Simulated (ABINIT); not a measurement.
**SiC (F-43m): G0W0 with ABINIT, start to end**

How does a plane-wave GW calculation on SiC (F-43m) run from the first input to the gap?

Calculated with ABINIT 10.8.3; LDA and many-body steps on it, plane waves.

**What was measured.**

- Gap 2.39 eV: band gap at cryogenic temperature; bulk crystal (literature value) (quoted in “Silicon carbide diodes for neutron detection”, 2020, arxiv:2009.14696).

- Gap 2.4 eV: Tauc optical (indirect) gap of annealed polycrystalline 3C-SiC; UV-VIS spectroscopic ellipsometry, Tauc analysis; film (CVD ultrathin polycrystalline film, annealed, about 5 nm grains) (“On-Demand CMOS-Compatible Fabrication of Ultrathin Self-Aligned SiC Nanowire Arrays”, 2018, pmc:6267454).

## (1) Set-up

It takes space group F-43m (No. 216, cubic). Conventional cell: a = 4.358 Å, b = 4.358 Å, c = 4.358 Å, α = 90.00°, β = 90.00°, γ = 90.00°. Si has 4 C at 1.89 Å nearest. Nearest to C lie 4 Si at 1.89 Å. Farther neighbours are not listed.

As a file:

```cif
data_structure
_symmetry_space_group_name_H-M 'P 1'
_symmetry_Int_Tables_number 1
_cell_length_a 3.0816
_cell_length_b 3.0816
_cell_length_c 3.0816
_cell_angle_alpha 60.000
_cell_angle_beta 60.000
_cell_angle_gamma 60.000
_cell_volume 20.69
loop_
_atom_site_label
_atom_site_type_symbol
_atom_site_fract_x
_atom_site_fract_y
_atom_site_fract_z
_atom_site_occupancy
Si1 Si 0.00000 0.00000 0.00000 1
C2 C 0.25000 0.25000 0.25000 1
```

The cell and positions come from the Crystallography Open Database and are kept as given unless a step says otherwise.

## (2) Ground state

This step: ABINIT 10.8.3; DFT, LDA, plane waves, norm-conserving pseudopotentials.

The ground-state density comes first.

run.abi reads:

```
acell 3*1.0 Angstrom
rprim 
  -0.000000000000 2.179000000000 2.179000000000
  2.179000000000 -0.000000000000 2.179000000000
  2.179000000000 2.179000000000 -0.000000000000
ntypat 2
znucl 14 6
natom 2
typat 1 2
xred 
  0.000000000000 0.000000000000 0.000000000000
  0.250000000000 0.250000000000 0.250000000000
pp_dirpath "pseudos"
pseudos "Si.upf, C.upf"
ecut 37
ngkpt 8 8 8
nshiftk 1
shiftk 0 0 0
kptopt 1
chksymbreak 0
nband 9
occopt 1
tolvrs 1e-10
nstep 60
prtwf 0
indata_prefix "in"
outdata_prefix "out"
tmpdata_prefix "tmp"
```

Started as:

```
$ OMP_NUM_THREADS=1 mpirun -n 4 abinit run.abi > log
```

Numbers of over 12 decimals in the logs are rounded to 6 here.

The log of the run:

```text
.Version 10.8.3 of ABINIT. v10.8.2 released Aug 2026.

 Symmetries : space group F-4 3 m (#216); Bravais cF (face-center cubic)
================================================================================
 Values of the parameters that define the memory need of the present run
     intxc =       0    ionmov =       0      iscf =       7    lmnmax =       6
     lnmax =       6     mgfft =      32  mpssoang =       3    mqgrid =    3001
     natom =       2  nloc_mem =       1    nspden =       1   nspinor =       1
    nsppol =       1      nsym =      24    n1xccc =    2501    ntypat =       2
    occopt =       1   xclevel =       1
-    mband =           9        mffmem =           1         mkmem =           8
       mpw =        1514          nfft =       32768          nkpt =          29
================================================================================
  Rough estimation (10% accuracy) of disk space for files :
================================================================================

--------------------------------------------------------------------------------
------------- Echo of variables that govern the present computation ------------
--------------------------------------------------------------------------------
 -outvars: echo values of preprocessed input variables --------
            acell      1.8897261259E+00  1.8897261259E+00  1.8897261259E+00 Bohr

      chksymbreak           0
             ecut      3.70000000E+01 Hartree
-          fftalg         312

              ixc       -1012
              kpt      0.00000000E+00  0.00000000E+00  0.00000000E+00
                       1.25000000E-01  0.00000000E+00  0.00000000E+00
                       2.50000000E-01  0.00000000E+00  0.00000000E+00
                       3.75000000E-01  0.00000000E+00  0.00000000E+00
                       5.00000000E-01  0.00000000E+00  0.00000000E+00
                       1.25000000E-01  1.25000000E-01  0.00000000E+00
                       2.50000000E-01  1.25000000E-01  0.00000000E+00
                       3.75000000E-01  1.25000000E-01  0.00000000E+00
                       5.00000000E-01  1.25000000E-01  0.00000000E+00
   [... 18 further rows ...]
                      -3.75000000E-01  5.00000000E-01  1.25000000E-01
                      -2.50000000E-01  5.00000000E-01  2.50000000E-01
         kptrlatt        8    0    0      0    8    0      0    0    8
          kptrlen      4.65866071E+01
P           mkmem           8
            natom           2
            nband           9
            ngfft          32      32      32
             nkpt          29
            nstep          60
             nsym          24
           ntypat           2
              occ      2.000000  2.000000  2.000000  2.000000  0.000000  0.000000
[...]
prtwf           0
            rprim     -0.0000000000E+00  2.1790000000E+00  2.1790000000E+00
[...]
spgroup         216

           tolvrs      1.00000000E-10

             xred      0.0000000000E+00  0.0000000000E+00  0.0000000000E+00
[...]
znucl       14.00000    6.00000

================================================================================

 chkinp: Checking input parameters for consistency.

================================================================================
== DATASET  1 ==================================================================
-   mpi_nproc: 4, omp_nthreads: 1 (-1 if OMP is not activated)

--- !DatasetInfo
iteration_state: {dtset: 1, }
dimensions: {natom: 2, nkpt: 29, mband: 9, nsppol: 1, nspinor: 1, nspden: 1, mpw: 1514, }
cutoff_energies: {ecut:  37.0, pawecutdg:  -1.0, }
electrons: {nelect:   8.00000000E+00, charge:   0.00000000E+00, occopt:   1.00000000E+00, tsmear:   1.00000000E-02, }

 Real(R)+Recip(G) space primitive vectors, cartesian coordinates (Bohr,Bohr^-1):
 R(1)=  0.0000000  4.1177132  4.1177132  G(1)= -0.1214266  0.1214266  0.1214266
 R(2)=  4.1177132  0.0000000  4.1177132  G(2)=  0.1214266 -0.1214266  0.1214266
 R(3)=  4.1177132  4.1177132  0.0000000  G(3)=  0.1214266  0.1214266 -0.1214266
 Unit cell volume ucvol=  1.3963629E+02 bohr^3
 Angles (23,13,12)=  6.00000000E+01  6.00000000E+01  6.00000000E+01 degrees

 getcut: wavevector=  0.0000  0.0000  0.0000  ngfft=  32  32  32
         ecut(hartree)=     37.000   => boxcut(ratio)=   2.00684

--- Pseudopotential description ------------------------------------------------
- Si Generated using ONCVPSP code by D. R. Hamann
- 14.00000   4.00000  180309                  znucl, zion, pspdat
12 -1012 2 -1 1510                            pspcod,pspxc,lmax,lloc,mmax
     nproj     2     2     2
  pspatm : epsatm=    6.67003958
         --- l  ekb(1:nproj) -->
[...]
pspatm: atomic psp has been read  and splines computed

- C Generated using ONCVPSP code by D. R. Hamann
-  6.00000   4.00000  180309                  znucl, zion, pspdat
12 -1012 1 -1 1234                            pspcod,pspxc,lmax,lloc,mmax
     nproj     2     2     0
  pspatm : epsatm=    4.35103003
         --- l  ekb(1:nproj) -->
[...]
1   -4.185684   -0.892924
 pspatm: atomic psp has been read  and splines computed

   8.81685569E+01                                ecore*ucvol(ha*bohr**3)
--------------------------------------------------------------------------------

_setup2: Arith. and geom. avg. npw (full set) are    1500.803    1500.779

================================================================================

--- !BeginCycle
iteration_state: {dtset: 1, }
solver: {iscf: 7, nstep: 60, nline: 4, wfoptalg: 0, }
tolerances: {tolvrs: 1.00E-10, }

     iter   Etot(hartree)      deltaE(h)  residm     vres2
 ETOT  1  -10.207468432090    -1.021E+01 1.602E-01 4.027E+02
 ETOT  2  -10.269830172932    -6.236E-02 1.534E-02 1.806E+02
 ETOT  3  -10.316336686876    -4.651E-02 7.164E-02 1.939E-01
 ETOT  4  -10.316376261104    -3.957E-05 2.117E-02 1.694E-03
 ETOT  5  -10.316376500690    -2.396E-07 2.633E-03 6.699E-05
 ETOT  6  -10.316376510069    -9.379E-09 8.757E-03 3.250E-07
 ETOT  7  -10.316376510114    -4.431E-11 3.396E-04 2.456E-09
 ETOT  8  -10.316376510114    -4.814E-13 8.293E-04 3.609E-11

 At SCF step    8       vres2   =  3.61E-11 < tolvrs=  1.00E-10 =>converged.

 Cartesian components of stress tensor (hartree/bohr^3)
  sigma(1 1)=  1.77004703E-04  sigma(3 2)=  0.00000000E+00
  sigma(2 2)=  1.77004703E-04  sigma(3 1)=  0.00000000E+00
  sigma(3 3)=  1.77004703E-04  sigma(2 1)=  0.00000000E+00

--- !ResultsGS
iteration_state: {dtset: 1, }
comment   : Summary of ground state results
lattice_vectors:
- [ -0.0000000,   4.1177132,   4.1177132, ]
- [  4.1177132,  -0.0000000,   4.1177132, ]
- [  4.1177132,   4.1177132,  -0.0000000, ]
lattice_lengths: [   5.82333,    5.82333,    5.82333, ]
lattice_angles: [ 60.000,  60.000,  60.000, ] # degrees, (23, 13, 12)
lattice_volume:   1.3963629E+02
convergence: {deltae: -4.814E-13, res2:  3.609E-11, residm:  8.293E-04, diffor: null, }
etotal    :  -1.03163765E+01
entropy   :   0.00000000E+00
fermie    :   2.61161438E-01
cartesian_stress_tensor: # hartree/bohr^3
- [  1.77004703E-04,   0.00000000E+00,   0.00000000E+00, ]
- [  0.00000000E+00,   1.77004703E-04,   0.00000000E+00, ]
- [  0.00000000E+00,   0.00000000E+00,   1.77004703E-04, ]
pressure_GPa:  -5.2077E+00
xred      :
- [  0.0000E+00,   0.0000E+00,   0.0000E+00, Si]
- [  2.5000E-01,   2.5000E-01,   2.5000E-01,  C]
cartesian_forces: # hartree/bohr
- [ -0.00000000E+00,  -0.00000000E+00,  -0.00000000E+00, ]
- [ -0.00000000E+00,  -0.00000000E+00,  -0.00000000E+00, ]
force_length_stats: {min:   0.00000000E+00, max:   0.00000000E+00, mean:   0.00000000E+00, }

 Integrated electronic density in atomic spheres:
 ------------------------------------------------
 Atom  Sphere_radius  Integrated_density
    1        2.00000          1.94546494
    2        2.00000          4.20941713
================================================================================

 ----iterations are completed or convergence reached----

 Mean square residual over all n,k,spin=   31.972E-07; max=  82.925E-05
 reduced coordinates (array xred) for    2 atoms
       0.000000000000      0.000000000000      0.000000000000
       0.250000000000      0.250000000000      0.250000000000
 rms dE/dt=  0.0000E+00; max dE/dt=  0.0000E+00; dE/dt below (all hartree)
    1       0.000000000000      0.000000000000      0.000000000000
    2       0.000000000000      0.000000000000      0.000000000000

 cartesian coordinates (angstrom) at end:
    1      0.000000     0.000000     0.000000
    2      1.089500     1.089500     1.089500

 cartesian forces (hartree/bohr) at end:
    1     -0.000000    -0.000000    -0.000000
    2     -0.000000    -0.000000    -0.000000
 frms,max,avg= 0.0000000E+00 0.0000000E+00   0.000E+00  0.000E+00  0.000E+00 h/b

 cartesian forces (eV/Angstrom) at end:
    1     -0.000000    -0.000000    -0.000000
    2     -0.000000    -0.000000    -0.000000
 frms,max,avg= 0.0000000E+00 0.0000000E+00   0.000E+00  0.000E+00  0.000E+00 e/A
 length scales=  1.889726125908  1.889726125908  1.889726125908 bohr
              =  1.000000000000  1.000000000000  1.000000000000 angstroms
 prteigrs : about to open file out_EIG
 Fermi (or HOMO) energy (hartree) =   0.26116   Average Vxc (hartree)=  -0.42137
 Eigenvalues (hartree) for nkpt=  29  k points:
 kpt#   1, nband=  9, wtk=  0.00195, kpt=  0.0000  0.0000  0.0000 (reduced coord)
  -0.30203    0.26116    0.26116    0.26116    0.49215    0.52586    0.52586    0.52586
   0.79394
 prteigrs : prtvol=0 or 1, do not print more k-points.

--- !EnergyTerms
iteration_state     : {dtset: 1, }
comment             : Components of total free energy in Hartree
kinetic             :  5.91848961843548E+00
hartree             :  1.15542790260185E+00
xc                  : -3.77802535354891E+00
Ewald energy        : -1.04656108775139E+01
psp_core            :  6.31415798608943E-01
local_psp           : -4.07529862783786E+00
non_local_psp       :  2.97225029140082E-01
total_energy        : -1.03163765101143E+01
total_energy_eV     : -2.80722905875685E+02
band_energy         :  3.63837565426877E-01

 Cartesian components of stress tensor (hartree/bohr^3)
  sigma(1 1)=  1.77004703E-04  sigma(3 2)=  0.00000000E+00
  sigma(2 2)=  1.77004703E-04  sigma(3 1)=  0.00000000E+00
  sigma(3 3)=  1.77004703E-04  sigma(2 1)=  0.00000000E+00

-Cartesian components of stress tensor (GPa)         [Pressure= -5.2077E+00 GPa]
- sigma(1 1)=  5.20765814E+00  sigma(3 2)=  0.00000000E+00
- sigma(2 2)=  5.20765814E+00  sigma(3 1)=  0.00000000E+00
- sigma(3 3)=  5.20765814E+00  sigma(2 1)=  0.00000000E+00

== END DATASET(S) ==============================================================
================================================================================

 -outvars: echo values of variables after computation  --------
           etotal     -1.0316376510E+01
            nband           9
             nkpt          29
          spgroup         216
 [... the other variables as echoed above ...]

 Calculation completed.
```

Elapsed: 3.2 s, on 4 MPI ranks of Arm Neoverse V2, shared host; peak memory 0.25 GiB; 12 s of CPU time.

This step gave:

| Item | Value |
| --- | --- |
| total energy | -280.7229 eV |
| gap | 1.327 eV |
| k of the valence top | 0, 0, 0 |
| k of the conduction bottom | 0.5, 0.5, 0 |
| least direct gap | 4.526 eV |
| pressure | -5.208 GPa |

The gap is indirect, with the least direct gap 3.20 eV higher.

The cutoff was set for levels, not for stress, so the pressure can be off by some GPa.

[end of part 1 of 3]

[Paths, hosts, dates, memory and timing lines, banners, echoed tables and standing remarks are left out of the program output.]

[Logs are printed without paths, hosts, clocks, repeated set-up lines and the standing remarks that a program may print on its own settings, such as how far it seeks lower states.]

[Runs of the session that timed out or met a known fault of the program may be left out.]

[Hosts, paths, dates, database ids (printed as entryN), source tags and the programs' standing remarks are cut or masked in the printed files.]

[G0W0 gaps are taken among the corrected bands and points alone; a level outside them can change the order at an edge.]

[Where the unnamed code stands beside ABINIT at settings called matched, ABINIT's density can come from a denser mesh and the files from another edition; pairs whose starting gaps differed by over 0.03 eV were left out, so agreement reads better than it is.]
